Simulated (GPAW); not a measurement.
An input for GPAW 26.7.0 (KBr (Pm-3m)):

```python
import json
import numpy as np
from gpaw.mpi import world
from gpaw.response.g0w0 import G0W0

gw = G0W0('full.gpw',
    filename='gw',
    kpts=[0, 7],
    bands=(6, 10),
    ecut=100,
    nbands=150,
    integrate_gamma='WS',
    frequencies={'type': 'nonlinear', 'domega0': 0.1, 'omega2': 15.0},
    eta=0.1,
    nblocksmax=True)
gw.calculate()
res = {mode: {k: v for k, v in r.items() if k != 'sigma_eskwn'}
       for mode, r in gw.all_results.items()}

if world.rank == 0:
    with open('result.json', 'w') as f:
        json.dump(res, f, default=lambda x: x.tolist())
```

```sh
mpirun -n 4 gpaw python run.py
```

The stored states that it reads are on a 4×4×4 mesh. It takes space group Pm-3m (No. 221, cubic). Conventional cell: a = 4.043 Å, b = 4.043 Å, c = 4.043 Å, α = 90.00°, β = 90.00°, γ = 90.00°. K has 8 Br at 3.50 Å nearest. Nearest to Br lie 8 K at 3.50 Å. Farther neighbours and most contacts between anions are not listed.

Q: How long will it take on 4 MPI ranks of Arm Neoverse V2, shared host, and how much memory?

It took 54 s; on shared hardware allow 27 s to 1.8 min. Peak host memory was 1.4 GiB.

The screening grows as filled bands × empty bands × pairs of k points, times the square of the screening basis for the matrix.

[Paths, hosts, dates, memory and timing lines, banners, echoed tables and standing remarks are left out of the program output.]

[Logs are printed without paths, hosts, clocks, repeated set-up lines and the standing remarks that a program may print on its own settings, such as how far it seeks lower states.]

[Runs of the session that timed out or met a known fault of the program may be left out.]

[Hosts, paths, dates, database ids (printed as entryN), source tags and the programs' standing remarks are cut or masked in the printed files.]
